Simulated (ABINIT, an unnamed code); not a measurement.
Two runs on LiF (Griceite).

```cif
data_structure
_symmetry_space_group_name_H-M 'P 1'
_symmetry_Int_Tables_number 1
_cell_length_a 2.8482
_cell_length_b 2.8482
_cell_length_c 2.8482
_cell_angle_alpha 60.000
_cell_angle_beta 60.000
_cell_angle_gamma 60.000
_cell_volume 16.34
loop_
_atom_site_label
_atom_site_type_symbol
_atom_site_fract_x
_atom_site_fract_y
_atom_site_fract_z
_atom_site_occupancy
Li1 Li 0.00000 0.00000 0.00000 1
F2 F 0.50000 0.50000 0.50000 1
```

The cell and positions come from the Crystallography Open Database and are kept as given unless a step says otherwise.

The first (ABINIT, G0W0 on LDA, norm-conserving files, 6×6×6 mesh, 24 bands, screening to 141.5 eV, Godby-Needs plasmon pole) moved the gap on the mesh from 8.86 eV to 13.53 eV.

Question: What gap does the second give (ABINIT, G0W0 on LDA, norm-conserving files, 6×6×6 mesh, 24 bands, screening to 141.5 eV, Engel-Farid plasmon pole)?

13.56 eV, that is +0.03 eV from the first. These two treatments agree here; that need not hold for other pole counts or grids.

In the G0W0 run levels were corrected at 1 k point alone, so a gap called «on the mesh» is the least over those, and an edge elsewhere would be missed.

Measured cost of this study's runs, whether or not they are used above (ABINIT, LDA, LiF, 2 atoms, cutoff 36 Ha), all on 1 thread of Arm Neoverse V1, shared host:

| run | k-mesh | bands | screening cutoff | frequencies | runs | wall time |
| --- | --- | --- | --- | --- | --- | --- |
| SCF | 8×8×8 | – | – | – | 1 | 8 s |
| states at fixed density | 6×6×6 | 57 | – | – | 1 | 16 s |
| screening | 6×6×6 | 24 | 5.2 Ha | plasmon pole | 1 | 14 s |
| G0W0 self-energy | 6×6×6 | 24 | 5.2 Ha | plasmon pole | 2 | 2.1 to 2.4 s each |

Each time is that of one step. Some steps read the files of earlier runs, which need not all be listed here.

[Paths, hosts, dates, memory and timing lines, banners, echoed tables and standing remarks are left out of the program output.]

[Logs are printed without paths, hosts, clocks, repeated set-up lines and the standing remarks that a program may print on its own settings, such as how far it seeks lower states.]

[Runs of the session that timed out or met a known fault of the program may be left out.]

[Hosts, paths, dates, database ids (printed as entryN), source tags and the programs' standing remarks are cut or masked in the printed files.]

[G0W0 gaps are taken among the corrected bands and points alone; a level outside them can change the order at an edge.]

[Where the unnamed code stands beside ABINIT at settings called matched, ABINIT's density can come from a denser mesh and the files from another edition; pairs whose starting gaps differed by over 0.03 eV were left out, so agreement reads better than it is.]
